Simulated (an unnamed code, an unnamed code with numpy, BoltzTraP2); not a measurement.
# Te2Mo: deformation potentials from strained cells, part 2 of 2

Aim: how do the band edges of Te2Mo move and split under small strains?

unnamed code; DFT LDA, scalar-relativistic, plane waves, PAW.

So far. Step 5 (Strained cell: uniform, -0.5 %): The pressure is -1.16 GPa.

### Step 9. Strained cell: along z, -0.5 %

The same strain reversed: the difference of the two runs gives the linear term.

The cell differs from the one that the last finished run ended in (c 14.043 → 13.904 Å).

The input, input.yaml:

```yaml
crystal:
  lattice:
    - [3.518200245, 0.0, 0.0]
    - [-1.7591001225, 3.0468507878, 0.0]
    - [0.0, 0.0, 13.903732]
  atoms:
    - { symbol: Te, position: [0.3333333333, 0.6666666667, 0.6224968177] }
    - { symbol: Te, position: [0.6666666667, 0.3333333333, 0.1224968177] }
    - { symbol: Te, position: [0.3333333333, 0.6666666667, 0.8775031823] }
    - { symbol: Te, position: [0.6666666667, 0.3333333333, 0.3775031823] }
    - { symbol: Mo, position: [0.3333333333, 0.6666666667, 0.25] }
    - { symbol: Mo, position: [0.6666666667, 0.3333333333, 0.75] }
kpoints:
  mp_grid: { grid: [9, 9, 2] }
hamiltonian:
  xc: lda
scf:
  occupations: { method: gaussian, width: 0.01 }
  n_extra_bands: 9
output:
  forces: true
  stress: true
  eigenvalues: true
  eigenstates:
    kpoints:
      - [-0.393468029, 0.19673326, 0.0]
      - [-0.196734769, -0.19673326, 0.0]
      - [-0.196734769, 0.393468029, 0.0]
      - [0.333333333, 0.333333333, 0.0]
      - [0.0, 0.0, 0.0]
  write_potential: true
  volumetric_format: npy
relax:
  adjacent_minimum: "off"
  f_tol: 0.002
  max_steps: 30
```

The run is started by

```bash
$ dft run input.yaml --threads 4 --pin off --max-ram 16384MiB --backend cpu --events-out ev --progress --plain --runs-dir out
```

Numbers of over 12 decimals in the logs are rounded to 6 here.

Output:

```text
[...]
Crystal: 6 atoms, lattice volume = 149.040 Å³
Basis set: ecut = 420 eV, 2909 PW (Γ)
Bands: 55, of which v1, the nominal top of the filled ones, is band 46 counted from 1 (45 counted from 0)
Symmetry: 24 space group operations
[...]
k-points: 24 of 162
[...]
F+E_penalty+E_count = -36996.22454576 eV   max|allowed force component| = 3.852e-4 eV/Å
  atoms:
    - { symbol: Te, position: [0.333333, 0.666667, 0.621897] }
    - { symbol: Te, position: [0.666667, 0.333333, 0.121897] }
    - { symbol: Te, position: [0.333333, 0.666667, 0.878103] }
    - { symbol: Te, position: [0.666667, 0.333333, 0.378103] }
    - { symbol: Mo, position: [0.333333, 0.666667, 0.25] }
    - { symbol: Mo, position: [0.666667, 0.333333, 0.750000] }
[key lines of the parts left out:]
SCF converged after 5 iterations
Free energy (F): -36996.224546 eV
Fermi energy:    12.664684 eV
P = ⅓ Tr σ = -1.7162 GPa (-17.162 kbar)
```

The job ended after 10 s (4 threads of Arm Neoverse V2, shared host; peak memory 0.56 GiB; 40 s of CPU time).

From the run's Fermi level; bands 1 to 46 are filled. Levels at the listed points:

```csv
k1,k2,k3,band 44 (eV),band 45 (eV),band 46 (eV),band 47 (eV),band 48 (eV),band 49 (eV)
-0.3935,0.1967,0,-1.54,-1.175,-1.051,0.2959,1.061,1.094
-0.1967,-0.1967,0,-1.54,-1.175,-1.051,0.2959,1.061,1.094
-0.1967,0.3935,0,-1.54,-1.175,-1.051,0.2959,1.061,1.094
0.3333,0.3333,0,-2.22,-0.7644,-0.5254,0.4871,0.4871,0.7794
0,0,0,-1.444,-0.6729,-0.3699,2.476,2.476,2.602
```

The relaxation ends 0.3 meV an atom lower, with a largest force component of 3.8e-4 eV/Å.

### Step 10. Deformation potentials

Levels of different cells share no zero. Differences between bands need none; single edges are taken against the potential at the nuclei and a deep semicore band.

This step: DFT LDA, scalar-relativistic, plane waves, PAW (unnamed code with numpy post-processing).

Numbers from this step:

```
modulus for uniform scaling (Voigt)     : 40.9 GPa
conduction volume potential             : 2.622 eV, from the deepest semicore band
valence volume potential                : 1.576 eV, from the deepest semicore band
longitudinal constants                  : 123.4, 123.4, 31.3 GPa, along x, y and z of the run's Cartesian frame, ions relaxed
effective acoustic potentials           : 2.55, 4.32 eV, electrons and holes, as the scattering model takes them: the volume part, with a shear part where a uniaxial potential or b and d were obtained; below cubic symmetry the r.m.s. over the strain directions that were run, each counted once
bulk modulus                            : 25.2 GPa
volume deformation potential of the gap : 1.046 eV, dE_gap/dlnV
pressure coefficient of the gap         : -146.1 meV/GPa
```

Central differences at +-0.005; hydro per unit volume strain; mean over a degenerate set; potential at the nuclei: smooth potential under a Gaussian of 0.2 Å, mean over atoms; neither reference gives absolute potentials. Deformation, by row:

```csv
strain,band,point,kx (Å⁻¹),ky (Å⁻¹),kz (Å⁻¹),"dE/d(strain), from the electrostatic potential at the nuclei (eV)",the same from the deepest semicore band (eV),lowest branch less the mean (eV),highest branch less the mean (eV)
hydro,conduction,Γ-K 0.59,-0.703,0,0,1.803,2.622,-,-
hydro,conduction,K,-1.191,0,0,-3.059,-2.24,0,0
hydro,valence,Γ,0,0,0,0.757,1.576,-,-
xx,conduction,Γ-K 0.59,-0.703,0,0,3.054,4.186,-,-
xx,conduction,Γ-K 0.59,-0.351,-0.609,0,1.777,2.91,-,-
xx,conduction,K,-1.191,0,0,-4.673,-3.541,-0.132,0.132
xx,valence,Γ,0,0,0,3.329,4.461,-,-
zz,conduction,Γ-K 0.59,-0.703,0,0,1.02,1.22,-,-
zz,conduction,K,-1.191,0,0,0.124,0.324,0,0
zz,valence,Γ,0,0,0,-4.376,-4.176,-,-
```

One per cent more volume, by uniform scaling, moves the gap of 0.69 eV by +10 meV.

### Step 11. Outcome

```
modulus for uniform scaling (Voigt)     : 40.9 GPa
conduction volume potential             : 2.622 eV, from the deepest semicore band
valence volume potential                : 1.576 eV, from the deepest semicore band
longitudinal constants                  : 123.4, 123.4, 31.3 GPa, along x, y and z of the run's Cartesian frame, ions relaxed
effective acoustic potentials           : 2.55, 4.32 eV, electrons and holes, as the scattering model takes them: the volume part, with a shear part where a uniaxial potential or b and d were obtained; below cubic symmetry the r.m.s. over the strain directions that were run, each counted once
bulk modulus                            : 25.2 GPa
volume deformation potential of the gap : 1.046 eV, dE_gap/dlnV
pressure coefficient of the gap         : -146.1 meV/GPa
```

What this shows: The gap changes by 1.05 eV per unit of uniform volume strain, and by -146 meV per GPa of hydrostatic pressure. Uniform shrinking of the cell narrows the gap. Pressure strains the axes unevenly, the soft one most, so the pressure coefficient follows from the strain along each axis and is not the volume potential over the bulk modulus. Differences between bands need no reference. Shifts of a single edge depend on the reference, and neither one used here is absolute. The order of the valleys is fragile: by their volume potentials in LDA the K valley drops below the Γ–K at 0.59 valley at a volume change of about +3.8 %. Spin–orbit coupling is left out, which can shift and split bands of the heavier elements. The cell is held at the given size, where this functional leaves a pressure of -1.8 GPa; gaps, masses and elastic constants belong to that cell. If the crystal is layered, the relaxed spacing and all that follows from it lack the dispersion forces that bind the layers. Below cubic symmetry pressure strains the axes unequally, so the pressure coefficient is built from the potentials along the axes and differs from −a/B.

Computed beside measured:

```
                 quantity  measured              LDA
band gap (least gap) (eV)      0.96  0.69 (-0.27 eV)
```

Measured values from arxiv:1407.1219 (2014).

**Verdict.** The band gap is off by -0.27 eV. Spin-orbit coupling, left out here, can change the gap with such heavy elements. Zero-point and thermal motion shift the measured gap.

[Launcher and loader lines and one remark on files are left out of these logs.]

[Logs are printed without paths, hosts, clocks, repeated set-up lines and the standing remarks that a program may print on its own settings, such as how far it seeks lower states.]

[Hosts, paths, dates, database ids (printed as entryN), source tags and the programs' standing remarks are cut or masked in the printed files.]
